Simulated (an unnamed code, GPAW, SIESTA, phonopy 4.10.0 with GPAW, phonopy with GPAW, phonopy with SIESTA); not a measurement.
# Sn (Fd-3m): phonons from several programs, part 2 of 3

How far do programs and bases agree on the phonons of Sn (Fd-3m)?

unnamed code; DFT PBE, scalar-relativistic, plane waves, PAW (first level; the others are named where they enter).

So far. Step 4 (Relaxation): Little changed from the start: no atom moved by 0.005 Å and no cell edge by 0.1 %. Step 5 (Tight relaxation): The pressure is down to 0.004 GPa, small enough for phonons.

The database entry behind the starting cell differs from later determinations by our own check (about 0.3 % short, nanocrystals), so it need not match the best structure at ambient conditions.

## 6. Linear response in the unnamed code

Linear response needs no supercell and no finite shift, so it serves as the reference.

input.yaml

```yaml
crystal:
  lattice:
    - [-3.3278355096, 0.0, 3.3278355096]
    - [0.0, 3.3278355096, 3.3278355096]
    - [-3.3278355096, 3.3278355096, 0.0]
  atoms:
    - { symbol: Sn, position: [0.5, 0.5, 0.5] }
    - { symbol: Sn, position: [0.25, 0.25, 0.25] }
kpoints:
  mp_grid: { grid: [10, 10, 10] }
hamiltonian:
  xc: pbe
scf:
  occupations: { method: fermi_dirac, width: 0.1 }
output:
  eigenvalues: true
phonons:
  method: dfpt
  qmesh: [2, 2, 2]
  temperatures: { t_max: 1000, t_step: 50 }
  qpath:
    path:
      - [[0.0, 0.0, 0.0], [0.0, 0.5, 0.5], [0.0, 0.625, 0.375]]
      - [[-0.375, 0.375, 0.0], [0.0, 0.0, 0.0], [0.0, 0.5, 0.0], [-0.25, 0.5, 0.25], [0.0, 0.5, 0.5]]
    npoints: 12
```

The run is started by

```
$ dft run input.yaml --threads 4 --pin off --max-ram 17408MiB --backend cpu --events-out ev --progress --plain --runs-dir out
```

Numbers of over 12 decimals in the logs are rounded to 6 here.

What it wrote:

```text
[...]
Crystal: 2 atoms, lattice volume = 73.708 Å³
Basis set: ecut = 420 eV, 1459 PW (Γ), exchange–correlation on 64×64×64 points (8 copies of the dense FFT grid, shifted against one another)
Bands: 18, of which v1, the nominal top of the filled ones, is band 14 counted from 1 (13 counted from 0)
Symmetry: 48 space group operations
k-points: 47 of 1000
[...]
SCF iter   1: F=—  HF=-12048.427990 eV  |F-HF|=—  |Δ(HF+E_count)|=         —  Δρ=8.42e-4  dr2=1.09e-3  ethr=1.77e-3  ⟨swp⟩=5.9  Hψ=4369  notcnv=0
[...]
SCF iter  10: F=-12048.427257 eV  HF=-12048.427257 eV  |F-HF|=5.46e-12  |Δ(HF+E_count)|=  1.64e-11  Δρ=1.72e-8  dr2=2.22e-13  ethr=1.00e-12  ⟨swp⟩=6.4  Hψ=3887  notcnv=0
SCF 1 converged in 10 iterations: F = -12048.427257 eV  dr2 = 2.22e-13
[...]
NSCF: frozen V_eff on 47 k-points
[...]
DFPT response loops at q = (0, 0, 0) (fractional): preconditioner auto → Kerker (q_TF=auto, 2.322 Å⁻¹) (partly filled bands, converged f_vac=0.111); β = 1.00, the filter's whole step (`scf.mixing.beta` (0.50) is not read by the response loops under this deck's `scf.mixing.preconditioner`; to damp them name `kerker` or `kerker_dos`, under which they read `scf.mixing.beta`, and type it under 1.00, their step now; both keys bind the ground state too); Broyden in place of MSR1
[...]
SCF converged after 10 iterations
Free energy (F): -12048.427257 eV
[...]
Internal energy: -12048.419396 eV  (E = F + TS)
E sigma→0 (E₀):  -12048.423326 eV
Entropy (-TS):   -0.007861 eV (-3.931 meV/atom)
Fermi energy:    6.886597 eV
[...]
--- Band table (eV; the first three rows and the last of 47) ---
  k-point 0: bands = [... 10 lower, -3.2171, 5.7529, 6.9880, 6.9880, 6.9880, 9.0496, 9.0496, 9.0496]
  k-point 1: bands = [... 10 lower, -3.1276, 4.8976, 6.8154, 6.8154, 7.2885, 9.2758, 9.2758, 9.4058]
  k-point 2: bands = [... 10 lower, -2.8655, 3.5664, 6.4761, 6.4761, 7.2236, 9.7095, 9.7095, 10.4600]
  k-point 46: bands = [... 10 lower, -0.3253, -0.3253, 4.2066, 4.2066, 9.6019, 9.6019, 11.4740, 11.4740]
--- Phonons (Γ-DFPT): 1 representative perturbation + reference (Σ response iterations 3) ---
  ASR residual: 2.830e-5 → 0.000e0 eV/Å²; symmetrization residual: 1.463e-11 eV/Å²
  ASR residual per site (eV/Å²): 2.83e-5 2.83e-5
  Γ frequencies (cm⁻¹): 0.00 0.00 0.00 171.30 171.30 171.30
--- Phonons (arbitrary-q DFPT): 3 irreducible q on the 2×2×2 mesh ---
  q = [0.0000, 0.0000, 0.0000] (star 1, of the zone-centre solve; hermiticity 1.69e-13, symmetrization 2.28e-12): -0.00 -0.00 0.00 171.30 171.30 171.30
  q = [0.0000, 0.0000, -0.5000] (star 4, 1 solved perturbation on 282 of 1000 k-point pairs; hermiticity 8.76e-6, symmetrization 1.58e-6): 32.38 32.38 122.61 144.48 171.84 171.84
  q = [0.0000, -0.5000, -0.5000] (star 3, 2 solved perturbations in 273 linear systems a pass and spin channel, the states on 171 of 1000 k-point pairs; hermiticity 2.79e-9, symmetrization 2.07e-9): 37.05 37.05 140.03 140.03 166.04 166.04
  sum rule: each row above includes the acoustic sum rule's correction from the zone centre's row sums; it moved no ω² by more than (0.25 cm⁻¹)²
  mesh force constants: q→R imaginary residual 1.80e-17; ASR residual 2.830e-5 → 0.000e0 eV/Å²; symmetrization residual 9.770e-15 eV/Å²
  interpolated dispersion: 74 rows × 6 modes
  density of states and harmonic sums: on the 16×16×16 q-mesh, interpolated from the force constants of a 2×2×2 supercell (no non-analytic term)
  largest difference from the sums on the solved wave vectors: F 8.31e-2 eV, S 1.15e-4 and C_V 3.23e-5 eV/K
  zero-point energy: 0.041950 eV/cell   skipped modes (ω ≤ 0): 3   left out of the sums: 1.22e-4 of the cell's modes: C_V's classical limit lies that fraction below 3 k_B per atom; for a crystal, a wire or a layer, F and S can be off by more, and a phonons.interpolated_qmesh denser along its periods is the remedy for the sampling
```

The job ended after 28 s (4 threads of Arm Neoverse V1, shared host; peak memory 1.2 GiB; 1.8 min of CPU time).

Worked out from the results:

```
sum-rule residual before enforcement                               : 2.83e-5 eV/Å²
lowest frequency on the path                                       : 0 cm⁻¹
share of modes beyond 3i cm⁻¹ on the dense interpolated mesh       : 0
mean frequency                                                     : 112.8 cm⁻¹
Debye temperature (second moment)                                  : 235 K
logarithmic mean frequency                                         : 92.8 cm⁻¹
highest optical zone-centre mode (no LO-TO term)                   : 171.3 cm⁻¹
lowest optical zone-centre mode                                    : 171.3 cm⁻¹
lowest mode on the q mesh (acoustic ones at the zone centre apart) : 32.38 cm⁻¹
zero-point energy per atom                                         : 20.98 meV
heat capacity at 300 K                                             : 24.20 J/(mol atoms K)
vibrational entropy at 300 K                                       : 45.51 J/(mol atoms K)
```

Frequencies (cm⁻¹) at each irreducible wavevector; negative means imaginary. Frequencies by wavevector:

| q (fractions) | star | mode 1 | mode 2 | mode 3 | mode 4 | mode 5 | mode 6 |
| --- | --- | --- | --- | --- | --- | --- | --- |
| 0 0 0 | 1 | 0 | 0 | 0 | 171.3 | 171.3 | 171.3 |
| 0 0 -0.5 | 4 | 32.38 | 32.38 | 122.6 | 144.5 | 171.8 | 171.8 |
| 0 -0.5 -0.5 | 3 | 37.05 | 37.05 | 140 | 140 | 166 | 166 |

No LO-TO term; unit eigenvectors of the mass-weighted matrix. Modes at Γ:

| mode | frequency (cm⁻¹) | symmetry |
| --- | --- | --- |
| 1 | 0.0 | T1u |
| 2 | 0.0 | T1u |
| 3 | 0.0 | T1u |
| 4 | 171.3 | T2g |
| 5 | 171.3 | T2g |
| 6 | 171.3 | T2g |

Displacements in mode 5 (171.3 cm⁻¹), the largest set to 1:
```
Sn1 -1.00 -0.65 -0.67
Sn2  1.00  0.65  0.67
```

The lowest mode on the 2×2×2 mesh, acoustic ones at Γ apart, lies at 32 cm⁻¹.

## 7. The level's own cell, GPAW PBE

A level has its own equilibrium cell, which is sought here; levels that aren't relaxed below take the first one's cell. Plane waves don't move with the atoms and converge with the cutoff; the PAW setups add fixed atomic parts.

This step: DFT PBE, scalar-relativistic, plane waves, GPAW PAW setups (GPAW 26.7.0).

relax.py

```python
import os
import numpy as np
from ase.io import read, write
from gpaw import GPAW, PW, FermiDirac
from ase.constraints import FixSymmetry
from ase.optimize import BFGS
from ase.filters import FrechetCellFilter

def calculator(label):
    return GPAW(mode=PW(650), xc='PBE', kpts={'size': (12, 12, 12), 'gamma': True}, occupations=FermiDirac(0.1),
                convergence={'forces': 1e-4, 'density': 1e-7}, maxiter=200, txt=label + '.txt')

atoms = read('POSCAR')
atoms.set_constraint(FixSymmetry(atoms, symprec=1e-3))
atoms.calc = calculator('relax')
opt = BFGS(FrechetCellFilter(atoms), trajectory='relax.traj')
if not opt.run(fmax=0.002, steps=80):
    raise RuntimeError('relaxation not converged')
print('cell', atoms.cell.cellpar().round(4), 'volume per atom', round(atoms.get_volume() / len(atoms), 4))
```

POSCAR

```
Sn
 1.0000000000000000
    -3.3278355095810315   -0.0000000000000000    3.3278355095810315
     0.0000000000000000    3.3278355095810315    3.3278355095810315
    -3.3278355095810315    3.3278355095810315    0.0000000000000000
 Sn 
   2
Direct
  0.4999999999999999  0.4999999999999999  0.5000000000000000
  0.2499999999999999  0.2499999999999999  0.2500000000000000
```

The run is started by

```
$ mpirun -n 4 gpaw python relax.py
```

What it wrote:

```text
[clock times left out]
Step          Energy          fmax
BFGS:    0       -8.133194        0.046624
BFGS:    1       -8.133279        0.038514
BFGS:    2       -8.133460        0.000331
cell [ 4.6973  4.6973  4.6973 60.     60.     60.    ] volume per atom 36.643
cell [ 4.6973  4.6973  4.6973 60.     60.     60.    ] volume per atom 36.643
cell [ 4.6973  4.6973  4.6973 60.     60.     60.    ] volume per atom 36.643
cell [ 4.6973  4.6973  4.6973 60.     60.     60.    ] volume per atom 36.643
```

Step by step:

| step | energy less that of the first step (eV) | volume (Å³) |
| --- | --- | --- |
| 1 | 0.0000 | 73.71 |
| 2 | -0.0001 | 73.63 |
| 3 | -0.0003 | 73.29 |

| conventional cell, symmetrised | before | after | change |
| --- | --- | --- | --- |
| a (Å) | 6.656 | 6.643 | -0.2 % |
| b (Å) | 6.656 | 6.643 | -0.2 % |
| c (Å) | 6.656 | 6.643 | -0.2 % |
| volume (Å³/atom) | 36.85 | 36.64 | -0.6 % |

Final coordinates:

```cif
data_structure
_symmetry_space_group_name_H-M 'P 1'
_symmetry_Int_Tables_number 1
_cell_length_a 4.6973
_cell_length_b 4.6973
_cell_length_c 4.6973
_cell_angle_alpha 60.000
_cell_angle_beta 60.000
_cell_angle_gamma 60.000
_cell_volume 73.29
loop_
_atom_site_label
_atom_site_type_symbol
_atom_site_fract_x
_atom_site_fract_y
_atom_site_fract_z
_atom_site_occupancy
Sn1 Sn 0.50000 0.50000 0.50000 1
Sn2 Sn 0.25000 0.25000 0.25000 1
```

Worked out from the results:

- volume per atom: 36.64 Å³

Its volume is 0.6 % below that of the first level. The cutoff is raised for this step, since the stress converges more slowly than the forces and a low one would shrink the cell.

## 8. Forces on displaced supercells, GPAW PBE (own cell)

Moving one atom of a 2×2×2 supercell by 0.02 Å and reading all forces gives a row of force constants; symmetry keeps the number of cells small.

forces.py

```python
import os
import numpy as np
from ase.io import read, write
from gpaw import GPAW, PW, FermiDirac
from glob import glob
from ase.parallel import parprint, world

def calculator(label):
    return GPAW(mode=PW(600), xc='PBE', kpts={'size': (5, 5, 5), 'gamma': True}, occupations=FermiDirac(0.1),
                convergence={'forces': 1e-4, 'density': 1e-7}, maxiter=200, txt=label + '.txt')

forces = []
for name in sorted(glob('POSCAR-*')):
    atoms = read(name, format='vasp')
    atoms.calc = calculator(name.replace('POSCAR', 'disp'))
    forces.append(atoms.get_forces())
    parprint(name, 'energy', round(atoms.get_potential_energy(), 6), 'eV  largest force', round(float(abs(forces[-1]).max()), 5), 'eV/A', flush=True)
if world.rank == 0:
    np.save('forces.npy', np.array(forces))
```

POSCAR

```
Sn
 1.0000000000000000
    -3.3214703999999986    0.0000000000000000    3.3214703999999977
     0.0000000000000000    3.3214703999999977    3.3214703999999977
    -3.3214703999999986    3.3214703999999982    0.0000000000000000
 Sn 
   2
Direct
  0.4999999999999998  0.5000000000000000  0.5000000000000001
  0.2499999999999999  0.2500000000000000  0.2500000000000001
```

displace.py

```python
import phonopy
from phonopy.interface.calculator import read_crystal_structure, write_supercells_with_displacements

cell, info = read_crystal_structure('POSCAR', interface_mode='vasp')
ph = phonopy.Phonopy(cell, supercell_matrix=[2, 2, 2], primitive_matrix='P')
ph.generate_displacements(distance=0.02)
write_supercells_with_displacements('vasp', ph.supercell, ph.supercells_with_displacements)
ph.save('phonopy_disp.yaml')
print(len(ph.supercells_with_displacements), 'displaced supercells of', len(ph.supercell), 'atoms')
```

The run is started by

```
$ python displace.py
$ mpirun -n 4 gpaw python forces.py
```

What it wrote:

```text
POSCAR-001 energy -65.025356 eV  largest force 0.09987 eV/A
```

The largest force component is 0.100 eV/Å.

## 9. From forces to phonons, GPAW PBE (own cell)

Forces over shifts give the constants, symmetry fills in the rest, and the drift of the forces is removed so that the acoustic modes vanish at Γ. Only wavevectors that fit the supercell are exact.

phonons.py

```python
import numpy as np
import phonopy

ph = phonopy.load('phonopy_disp.yaml', produce_fc=False, is_nac=False)
f = np.load('forces.npy')
ph.forces = f - f.mean(axis=1, keepdims=True)
ph.produce_force_constants()
ph.symmetrize_force_constants()
ph.run_mesh([2, 2, 2], is_gamma_center=True)
for q, w, x in zip(ph.mesh.qpoints, ph.mesh.weights, ph.mesh.frequencies):
    print('q', np.round(q, 4), 'weight', w, 'THz', np.round(x, 3))
ph.run_mesh([15, 15, 15], is_gamma_center=True)
ph.run_thermal_properties(temperatures=[100, 300], cutoff_frequency=0.05)
for t, F, S, C in zip(*ph.thermal_properties.thermal_properties):
    print(f'T {t:.0f} K  F {F:.3f} kJ/mol  S {S:.3f} J/K/mol  Cv {C:.3f} J/K/mol')
```

The run is started by

```
$ python phonons.py
```

What it wrote:

```text
q [0. 0. 0.] weight 1 THz [0.    0.    0.    5.168 5.168 5.168]
q [-0.5  0.   0. ] weight 4 THz [0.983 0.983 3.707 4.354 5.179 5.179]
q [-0.5 -0.5  0. ] weight 3 THz [1.137 1.137 4.221 4.221 5.    5.   ]
T 100 K  F 2.154 kJ/mol  S 41.206 J/K/mol  Cv 38.894 J/K/mol
T 300 K  F -11.753 kJ/mol  S 90.590 J/K/mol  Cv 48.376 J/K/mol
```

Worked out from the results:

* mean frequency: 113.5 cm⁻¹
* Debye temperature (second moment): 236 K
* logarithmic mean frequency: 93.6 cm⁻¹
* highest optical zone-centre mode (no LO-TO term): 172.4 cm⁻¹
* lowest optical zone-centre mode: 172.4 cm⁻¹
* lowest mode on the q mesh (acoustic ones at the zone centre apart): 32.8 cm⁻¹
* zero-point energy per atom: 21.11 meV
* heat capacity at 300 K: 24.19 J/(mol atoms K)
* vibrational entropy at 300 K: 45.31 J/(mol atoms K)

No LO-TO term; unit eigenvectors of the mass-weighted matrix. Modes at Γ:

| mode | frequency (cm⁻¹) | symmetry |
| --- | --- | --- |
| 1 | 0.0 | T1u |
| 2 | 0.0 | T1u |
| 3 | 0.0 | T1u |
| 4 | 172.4 | T2g |
| 5 | 172.4 | T2g |
| 6 | 172.4 | T2g |

Frequencies (cm⁻¹) at each irreducible wavevector; negative means imaginary. Frequencies by wavevector:

| q (fractions) | star | mode 1 | mode 2 | mode 3 | mode 4 | mode 5 | mode 6 |
| --- | --- | --- | --- | --- | --- | --- | --- |
| 0 0 0 | 1 | 0 | 0 | 0 | 172.4 | 172.4 | 172.4 |
| -0.5 0 0 | 4 | 32.8 | 32.8 | 123.7 | 145.2 | 172.8 | 172.8 |
| -0.5 -0.5 0 | 3 | 37.92 | 37.92 | 140.8 | 140.8 | 166.8 | 166.8 |

Phonopy, no LO-TO term. The phonon branches at the labelled points (cm⁻¹):

| point | branch 1 | branch 2 | branch 3 | branch 4 | branch 5 | branch 6 |
| --- | --- | --- | --- | --- | --- | --- |
| Γ | 0 | 0 | 0 | 172 | 172 | 172 |
| halfway | 25 | 25 | 80 | 169 | 171 | 171 |
| X | 38 | 38 | 141 | 141 | 167 | 167 |
| halfway | 38 | 49 | 137 | 140 | 167 | 168 |
| U | 37 | 66 | 128 | 138 | 169 | 170 |
| jump to K | 37 | 66 | 128 | 138 | 169 | 170 |
| halfway | 27 | 42 | 80 | 164 | 172 | 173 |
| Γ | 0 | 0 | 0 | 172 | 172 | 172 |
| halfway | 23 | 23 | 71 | 167 | 173 | 173 |
| L | 33 | 33 | 124 | 145 | 173 | 173 |
| halfway | 38 | 59 | 120 | 143 | 171 | 172 |
| W | 58 | 58 | 132 | 132 | 170 | 170 |
| halfway | 48 | 48 | 136 | 136 | 168 | 168 |
| X | 38 | 38 | 141 | 141 | 167 | 167 |

The phonon branches as a text plot (rows in cm⁻¹):

```
    169 |********************************************************
    162 |        **            **            **
    155 |          *          *                **
    148 |           *        *                   ****
    140 |            ********                        *****    ***
    133 |           *   **                                ****
    126 |          *                             ***    **
    119 |                 ***                       ****
    112 |         *          *                  *
    104 |        *                             *
     97 |                     *               *
     90 |       *              *
     83 |      *                *            *
     76 |
     68 |     *           ****   *          *
     61 |                *    *            *          *****
     54 |    *          *         *                  *   * ***
     47 |              *       *          *            **     *
     40 |   *      *********    *  *               ** *        **
     32 |       ***         **** *  *    *     *******
     25 |  *  **                ***     *   ***
     18 |    *                    ** **   **
     11 | ***                       *   **
      4 |**                          ***
         Γ           X  U|K            Γ         L        W     X
```

Harmonic thermodynamic functions per atom, summed by phonopy over a mesh off the zone centre; melting is ignored. Thermodynamic functions:

| T (K) | F_vib (meV/atom) | S (J/mol-atom/K) | C_V (J/mol-atom/K) |
| --- | --- | --- | --- |
| 0 | 21.11 | 0 | 0 |
| 50 | 19.08 | 9.621 | 11.94 |
| 100 | 11.15 | 20.62 | 19.45 |
| 200 | -18.69 | 35.66 | 23.31 |
| 300 | -60.96 | 45.31 | 24.19 |
| 400 | -111.7 | 52.33 | 24.52 |
| 500 | -168.9 | 57.81 | 24.67 |
| 600 | -231.2 | 62.32 | 24.75 |
| 700 | -297.8 | 66.14 | 24.8 |
| 800 | -368.1 | 69.45 | 24.84 |
| 900 | -441.7 | 72.38 | 24.86 |
| 1000 | -518.1 | 75 | 24.87 |

The highest mode goes from 171.9 cm⁻¹ in the first level to 172.8 cm⁻¹, in a cell 0.6 % smaller.

## 10. Side by side: unnamed-code PBE and GPAW PBE 600 (own cell)

Modes are matched by rank at each shared wavevector, so modes of unlike symmetry can be paired where their order differs.

Worked out from the results:

```yaml
root_mean_square_difference: 0.86 cm⁻¹
largest_difference: 1.08 cm⁻¹
root_mean_square_difference_on_the_path: 0.8 cm⁻¹
largest_difference_on_the_path: 1.1 cm⁻¹
```

The 12 of 15 modes that differ most. Frequencies side by side:

| q (reciprocal lattice) | mode | unnamed-code PBE (cm⁻¹) | GPAW PBE 600 (own cell) (cm⁻¹) |
| --- | --- | --- | --- |
| 0 0 0 | 4 | 171.3 | 172.4 |
| 0 0 0 | 5 | 171.3 | 172.4 |
| 0 0 0 | 6 | 171.3 | 172.4 |
| 0 0 -0.5 | 3 | 122.6 | 123.7 |
| 0 0 -0.5 | 4 | 144.5 | 145.2 |
| 0 0 -0.5 | 5 | 171.8 | 172.8 |
| 0 0 -0.5 | 6 | 171.8 | 172.8 |
| 0 -0.5 -0.5 | 1 | 37.05 | 37.92 |
| 0 -0.5 -0.5 | 2 | 37.05 | 37.92 |
| 0 -0.5 -0.5 | 3 | 140 | 140.8 |
| 0 -0.5 -0.5 | 4 | 140 | 140.8 |
| 0 -0.5 -0.5 | 5 | 166 | 166.8 |

Lines: unnamed-code PBE. The phonon branches at the labelled points (cm⁻¹):

| point | branch 1 | branch 2 | branch 3 | branch 4 | branch 5 | branch 6 |
| --- | --- | --- | --- | --- | --- | --- |
| Γ | 0 | 0 | 0 | 171 | 171 | 171 |
| halfway | 25 | 25 | 80 | 168 | 170 | 170 |
| X | 37 | 37 | 140 | 140 | 166 | 166 |
| halfway | 37 | 48 | 136 | 139 | 167 | 167 |
| U | 37 | 65 | 128 | 138 | 168 | 169 |
| K | 37 | 65 | 128 | 138 | 168 | 169 |
| halfway | 27 | 41 | 79 | 163 | 171 | 172 |
| Γ | 0 | 0 | 0 | 171 | 171 | 171 |
| halfway | 23 | 23 | 71 | 166 | 172 | 172 |
| L | 32 | 32 | 123 | 144 | 172 | 172 |
| halfway | 37 | 58 | 120 | 142 | 170 | 171 |
| W | 57 | 57 | 131 | 131 | 169 | 169 |
| halfway | 48 | 48 | 136 | 136 | 168 | 168 |
| X | 37 | 37 | 140 | 140 | 166 | 166 |

The same for GPAW PBE 600 (own cell):

| point | branch 1 | branch 2 | branch 3 | branch 4 | branch 5 | branch 6 |
| --- | --- | --- | --- | --- | --- | --- |
| Γ | 0 | 0 | 0 | 172 | 172 | 172 |
| X | 38 | 38 | 141 | 141 | 167 | 167 |
| U | 37 | 66 | 128 | 138 | 169 | 170 |
| K | 37 | 66 | 128 | 138 | 169 | 170 |
| Γ | 0 | 0 | 0 | 172 | 172 | 172 |
| L | 33 | 33 | 124 | 145 | 173 | 173 |
| W | 58 | 58 | 132 | 132 | 170 | 170 |
| X | 38 | 38 | 141 | 141 | 167 | 167 |

The first set of phonon branches as a text plot (rows in cm⁻¹):

```
    169 |********************************************************
    162 |       **             **            **
    155 |         **          *                *
    148 |           *        *                  ****
    140 |            ********                       *****      **
    133 |           *  **                                ******
    126 |          *     *                        *     **
    119 |                 **                     * *****
    112 |         *         *                   *
    104 |        *           *                 *
     97 |                     *
     90 |       *              *              *
     83 |      *                *            *
     76 |
     68 |     *           ***    *          *
     61 |                *   **            *          ****
     54 |    *          *         *                  *    ***
     47 |              *       *          *             **   **
     40 |   *       ********    *  *               ** **       **
     32 |        ***        **** *       *     *******
     25 |  *   **               *** *       ***
     18 |    **                   ** **   **
     11 | ***                       *   **
      4 |**                          ****
         Γ           X   K             Γ         L        W     X
```

Differences on the mesh leave out the acoustic modes at Γ and count each listed wavevector once.

The largest difference on the solved modes is 1.08 cm⁻¹, 0.63 % of the first level's highest frequency.

[end of part 2 of 3]

[Host names and launcher messages were left out of these logs when they were recorded.]

[Logs are printed without paths, hosts, clocks, repeated set-up lines and the standing remarks that a program may print on its own settings, such as how far it seeks lower states.]

[Hosts, paths, dates, database ids (printed as entryN), source tags and the programs' standing remarks are cut or masked in the printed files.]
